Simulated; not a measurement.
# Sr_Mg in MgF2 (P4_2/mnm), charge +1, part 2 of 2

How does the lattice of MgF2 (P4_2/mnm) respond to Sr_Mg at charge +1, and which states lie at the filling edge? The model is a cell of 72 host atoms with 1 Mg taken out and 1 Sr put in.

Plane-wave PAW DFT, PBEsol; relaxation and single points of a defect supercell at fixed charge in a uniform background.

So far: Starting point; Geometry, PBEsol.

### 2. Geometry, PBEsol (continued)

Level of this step: plane-wave PAW DFT, PBEsol; relaxation of all atoms of a defect supercell at fixed charge in a uniform background; PAW set soft_1.

The steps of the relaxation:

```csv
step,energy less that of the first step (eV),largest force component (eV/Å)
1,0.0000,5.3501
2,-4.1607,1.8780
3,-5.2673,0.1684
4,-5.2957,0.0562
5,-5.2963,0.0020
```

The atoms that moved most (Å, from the sites as typed, ahead of the random displacement, the mean shift of all atoms taken out):

```
atom      dx      dy      dz  length
 F28  -0.096   0.089  -0.293   0.321
 F34  -0.090   0.096   0.293   0.321
 F54   0.096  -0.088   0.292   0.320
 F48   0.090  -0.095  -0.292   0.320
 F71   0.182   0.181   0.000   0.257
 F15  -0.180  -0.183   0.000   0.257
Mg67   0.078   0.078   0.026   0.113
 Mg7  -0.078  -0.078  -0.026   0.113
```

The largest force component ends at 0.0020 eV/Å, within the tolerance of 0.02 eV/Å. The energy fell by 5.30 eV, counted from the randomly displaced start.

Neighbours of Sr68 at the end:

| atom | distance (Å) |
| --- | --- |
| F71 | 2.248 |
| F15 | 2.248 |
| F34 | 2.312 |
| F28 | 2.312 |
| F48 | 2.312 |
| F54 | 2.312 |
| Mg62 | 3.147 |
| Mg56 | 3.148 |

### 3. Single point

The relaxed structure is kept and the sampling changed to a 2×2×2 shifted mesh. This run also reports how far each state near the gap is spread, and the spin density at the nuclei.

The sampling is now a 2×2×2 shifted mesh.

Contents of qp1_M1.point/input.yaml:

```yaml
crystal:
  checkpoint: "../qp1_M1.relax.run"
  host: checkpoint
total_charge: 1
basis:
  ecutwfc: 420
  xc_grid: 2
hamiltonian:
  xc: pbesol
  pseudopotentials: { kind: paw, paw: { folder: soft_1 }, xc_functional: pbe }
kpoints:
  mp_grid: { grid: [2, 2, 2], shift: [0.5, 0.5, 0.5] }
magnetization:
  spin_polarized: true
  initial_magnetization: 1
  spin_locking: { lock_magnetization: hard }
scf:
  occupations: { method: fermi_dirac, width: 0.01 }
  max_iter: 60
output:
  forces: true
  eigenvalues: true
  charged_corrections:
    epsilon: [2.03, 2.03, 2.06]
    static_epsilon: [5.73, 5.73, 4.84]
    defect_position: [0.5, 0.5, 0.666667]
  eigenstates: { localisation: true }
  populations: true
  efg: {}
checkpoint:
  read: "../qp1_M1.relax.run"
  write: "../qp1_M1.point.run"
  compress: false
  write_wavefunctions: false
  write_every: 100000
```

On the command line:

```bash
dft run input.yaml --threads 4 --pin off --max-ram 7536MiB --backend cpu --events-out ev --progress --plain --runs-dir out
```

Numbers of over 12 decimals in the logs are rounded to 6 here.

Output:

```text
[...]
crystal.checkpoint: the structure is that of <dir>, a `relax` run, at its step 5: its result, under pbesol at a charge of 1 e; 72 atoms read, 0 with a starting moment; crystal.structure_sha256 for this input is
Sr: output.efg is read without spin–orbit coupling, which moves field gradients at and beside such atoms by some per cent and up to a factor of two; PAW files take it under magnetization.noncollinear and magnetization.spin_orbit
[...]
Crystal: 72 atoms, lattice volume = 791.292 Å³
Basis set: ecut = 420 eV, 15483 PW (Γ), exchange–correlation on 128×128×128 points (8 copies of the dense FFT grid, shifted against one another)
Bands: 360, of which v1, the nominal top of the filled ones, is band 288 counted from 1 (287 counted from 0)
Symmetry: 1 space group operations
[...]
k-points: 4 of 8 (time reversal used)
[...]
Stability of the state it starts from, as read at its close in the collinear treatment: not read negative (Ritz values of 1 − χ₀K, real part plus size of imaginary part, from 1.0 to 1.2, by its mixing steps under no symmetry); [...]
Starting moments: Σ|m| = 1 μB on 72 of 72 sites; this step starts from the density that it was given
[...]
iter 1 solved again at ethr=7.80e-7 eV; its pass at ethr=3.10e-3 eV (dr2=4.48e-3 eV) is discarded
[...]
SCF iter   9: F=-86013.079842 eV  HF=-86013.079842 eV  |F-HF|=8.59e-10  |Δ(HF+E_count)|=   2.65e-9  Δρ=4.84e-7 (↑3.11e-7 ↓4.84e-7)  dr2=3.20e-9  dr2_m=2.91e-10  M=1.000 μB ∫|m|=1.087 μB  ethr=2.47e-12  ⟨swp⟩=2.0  Hψ=5188  notcnv=0
SCF 1 converged in 9 iterations: F = -86013.079842 eV  dr2 = 3.20e-9
[...]
SCF converged after 9 iterations
[...]
Magnetization: 1.0000 μB (288.0000 up, 287.0000 down)
Absolute magnetization: 1.0877 μB (∫|ρ↑−ρ↓|, with the PAW one-centre terms)
[...]
Per-site moments (μB) at R_I (Å): [(-0.000273042, 0.819523), (-0.0001881, 0.811752), (0.028858, 0.822610), [... 69 left out ...]
Free energy (F): -86013.079842 eV
[...]
Internal energy: -86013.079763 eV  (E = F + TS)
E sigma→0 (E₀):  -86013.079802 eV
Entropy (-TS):   -0.000079 eV (-0.001 meV/atom)
Fermi energy:    2.296117 (↑ 6.133384, ↓ 2.257646) eV
[...]
--- Forces (eV/Å), atoms counted from 1 ---
  atom   1  Mg    -0.00324489    -0.00302077     0.00601325
  atom   2  Mg     0.00092139     0.00068475    -0.00186552
  [... 12 atoms left out ...]
  atom  15  F     -0.00096981    -0.00113831     0.00446637
  [... 12 atoms left out ...]
  atom  28  F      0.00503980     0.00809623    -0.00159348
  [... 5 atoms left out ...]
  atom  34  F     -0.00747752    -0.00434750     0.00170912
  [... 13 atoms left out ...]
  atom  48  F      0.00631778     0.00445316    -0.00199131
  [... 4 atoms left out ...]
  atom  53  F      0.00065036     0.00112459    -0.00088075
  atom  54  F     -0.00571628    -0.00807297     0.00213457
  [... 1 atom left out ...]
  atom  56  Mg     0.00434478     0.00596386    -0.00183317
  [... 5 atoms left out ...]
  atom  62  Mg    -0.00596746    -0.00357520     0.00128278
  [... 5 atoms left out ...]
  atom  68  Sr    -0.00060560     0.00065612     0.00033108
  [... 2 atoms left out ...]
  atom  71  F      0.00109091     0.00180440    -0.00360998
  [... 1 atom left out ...]
  max |Σ_I F_I| component: 1.47e-5 eV/Å
--- PAW observables at the nuclei: V_zz in 10²¹ V/m², potentials from the cell's mean, atoms counted from 1 ---
  [... 28 lines on atoms farther from the defect left out ...]
  atom  15  F  V_zz =    +3.645988   η = 0.2922   by run symmetry: allowed
            electrostatic potential = -735.969608 V   contact ρ = 3115.007587 e/Å³   contact ρ_s (e/Å³): all electrons +0.001622, valence +0.021722
  [... 24 lines on atoms farther from the defect left out ...]
  atom  28  F  V_zz =    +4.567619   η = 0.0365   by run symmetry: allowed
[...]
atom  34  F  V_zz =    +4.567167   η = 0.0359   by run symmetry: allowed
[...]
atom  48  F  V_zz =    +4.563910   η = 0.0324   by run symmetry: allowed
[...]
atom  53  F  V_zz =    -3.761040   η = 0.3871   by run symmetry: allowed
[...]
atom  54  F  V_zz =    +4.562110   η = 0.0331   by run symmetry: allowed
[...]
atom  56  Mg V_zz =    +0.693149   η = 0.7615   by run symmetry: allowed
[...]
atom  62  Mg V_zz =    +0.692647   η = 0.7625   by run symmetry: allowed
[...]
atom  68  Sr V_zz =    +7.332826   η = 0.2803   by run symmetry: allowed
[...]
atom  71  F  V_zz =    +3.645792   η = 0.2924   by run symmetry: allowed
[...]
F Makov-Payne    = n/a  (the rows are of the electrons' constant alone; dft place-levels tells what screens the charge)
[...]
--- Band table (eV; the first three rows and the last of 8) ---
[...]
[... further k-points left out ...]
--- Löwdin populations: 72 sites ---
  site symbol       q [e]    m [muB]
     0     Mg      8.3416    -0.0006
     1     Mg      8.3412    -0.0005
  [... 12 atoms left out ...]
    14      F      7.7718     0.0115
  [... 12 atoms left out ...]
    27      F      7.7581     0.0270
  [... 5 atoms left out ...]
    33      F      7.7582     0.0270
  [... 13 atoms left out ...]
    47      F      7.7582     0.0270
  [... 4 atoms left out ...]
    52      F      7.7629     0.0121
    53      F      7.7582     0.0270
  [... 1 atom left out ...]
    55     Mg      8.3439    -0.0006
  [... 5 atoms left out ...]
    61     Mg      8.3439    -0.0006
  [... 5 atoms left out ...]
    67     Sr      8.2179    -0.0002
  [... 2 atoms left out ...]
    70      F      7.7718     0.0115
  [... 1 atom left out ...]
  spilling = 0.004330 (of n_electrons = 575.000000)
```

Elapsed: 3.9 min, on 4 threads of Arm Neoverse V1, shared host; peak memory 5.3 GiB; 15 min of CPU time.

The column dr2 measures how far the density is from self-consistency, as an energy; F and HF (Harris–Foulkes) agree once it is small.

Under PBEsol at a 2×2×2 shifted mesh the largest force component on this structure is 0.01 eV/Å.

States next to the filling edge at the first k-point, on the run's own zero (eigenstates.tsv). The participation number counts the atoms that a state is spread over, of 72; bands count from 0.

```csv
spin,band,energy (eV),occupation,participation,largest share on,share
down,281,2.044,1.00,26.5,F29,0.07
down,282,2.085,1.00,22.1,F45,0.08
down,283,2.091,1.00,21.5,F28,0.07
down,284,2.107,1.00,25.0,F59,0.09
down,285,2.142,1.00,31.7,F34,0.05
down,286,2.161,1.00,24.5,F39,0.07
down,287,2.338,0.00,42.5,F21,0.03
down,288,10.014,0.00,69.9,F33,0.02
down,289,11.213,0.00,53.8,F33,0.03
down,290,11.264,0.00,53.3,F3,0.04
down,291,11.324,0.00,57.5,Sr68,0.03
up,282,2.019,1.00,23.3,F45,0.07
up,283,2.028,1.00,21.5,F28,0.08
up,284,2.042,1.00,28.7,F9,0.06
up,285,2.068,1.00,34.2,F3,0.05
up,286,2.081,1.00,26.8,F39,0.07
up,287,2.261,1.00,44.9,F21,0.03
up,288,10.007,0.00,69.9,F33,0.02
up,289,11.204,0.00,53.9,F33,0.03
up,290,11.255,0.00,53.3,F3,0.04
up,291,11.316,0.00,57.9,Sr68,0.03
up,292,12.153,0.00,27.4,Sr68,0.15
```

Under PBEsol at the first k-point of a 2×2×2 shifted mesh, the highest filled state is spin up, spread over 45 of 72 atoms, and the lowest empty one, 0.08 eV above it, is spin down, spread over 42 of 72 atoms.

Valence electrons by atom (Löwdin), nearest atoms first, with the excess over far atoms of the same element, which can also hold differences between inequivalent host sites (the log counts sites from 0):

```csv
atom,distance from the centre (Å),electrons,excess
Sr68,0.01,8.218,-
F15,2.24,7.772,0.014
F71,2.25,7.772,0.014
F48,2.31,7.758,0.000
F28,2.31,7.758,0.000
F54,2.31,7.758,0.000
F34,2.32,7.758,0.000
Mg62,3.15,8.344,0.003
```

The atoms' spheres hold 0.96 of the 1 μB, none over 0.04 μB.

Contact couplings A = (2/3) μ0 ge μB gN μN ρs / (2S h), for each element's most abundant magnetic isotope:

```
atom  isotope  distance from the centre (Å)  contact spin density (e/Å³)  A (MHz)
 F59      19F                          3.66                      0.00814      5.1
  F9      19F                          3.65                      0.00813      5.1
  F3      19F                          3.65                      0.00780      4.9
 F65      19F                          3.65                      0.00779      4.9
  F4      19F                          5.96                      0.00726      4.5
 F58      19F                          5.96                      0.00725      4.5
 F60      19F                          5.97                      0.00723      4.5
  F6      19F                          5.96                      0.00722      4.5
 F21      19F                          4.75                      0.00707      4.4
 F29      19F                          4.74                      0.00706      4.4
```

From the caveats of place-levels on the PBEsol run of this state at a 2×2×2 shifted mesh, each cut to its opening words:

- charge +1 (1 μB): it parts from the run at its places by a charge that spreads by about 3.6 Å along one vector (1.6 Å or more is wide), by its potential at epsilon [2.03, 2.03, [...]
- charge +1 (1 μB): a band-filling correction moves a carrier to the host's band edge, which changes its energy by -0.286 eV
- charge +1 (1 μB): its alignment with the host at atomic sites is doubtful: the mean over the far sites moves by +0.0838 eV from their farther parts to their nearer, more than [...]
- charge +1 (1 μB): its displacements don't fall off away from the defect: farther atoms stand 0.012 Å off the host's places

### 4. Results

```
charge                                                                 : +1
total moment                                                           : 1.00 μB, locked in the input
energy gained in the first finished relaxation of this state as set up : 5.30 eV, from the randomly displaced start
largest displacement from the ideal sites                              : 0.32 Å
neighbours of Sr68                                                     : F 2.25, F 2.25, F 2.31, F 2.31, F 2.31, F 2.31 Å
move of Sr68 off its site                                              : 0.00 Å
highest filled state at the first k-point                              : spin up, spread over 45 of 72 atoms
lowest empty state at the first k-point                                : 0.08 eV above it, spin down, spread over 42 of 72 atoms
```

At charge +1 the cell relaxes by 5.30 eV from its start (a figure that depends in part on that start) in its first finished relaxation; after the last one (PBEsol) atoms stand up to 0.32 Å from the ideal sites; at the first k-point the highest filled state is spread over 45 of 72 atoms and the lowest empty one lies 0.08 eV above it. place-levels (PBEsol) holds charge +1 at 1 μB, and puts (+1/0) at 0.00 eV (with band filling) above the valence top, with a gap of 6.89 eV. The energy fell by 5.296 eV from the randomly displaced start; against the sites as typed, F28 ends farthest off, by 0.32 Å, once the mean shift is taken out. Against a neutral run at the same places, place-levels reads the difference in charge as wide (3.61 Å where it is widest against the cell, wide from 1.61 Å); the carrier so read can be that of either run. Under PBEsol at a 2×2×2 shifted mesh, the place-levels run that reads this state adds a band-filling term of -0.29 eV, which it does where it finds carriers beyond a band edge of the host. Under PBEsol the spin or a carrier reads as spread out; as far as it is, those hyperfine couplings shrink as the cell grows and aren't those of a centre alone. Limits: PBEsol makes the gap too small and tends to spread out bound carriers.

[Logs are printed without paths, hosts, clocks, repeated set-up lines and the standing remarks that a program may print on its own settings, such as how far it seeks lower states.]

[Hosts, paths, dates, database ids (printed as entryN), source tags and the programs' standing remarks are cut or masked in the printed files.]

[A defect's name tells the site on which it was built; relaxed atoms can leave that site.]

[For some hosts the program warned that the k-mesh of the response run may be too coarse for force constants and the static dielectric constant; such warnings are not shown here.]
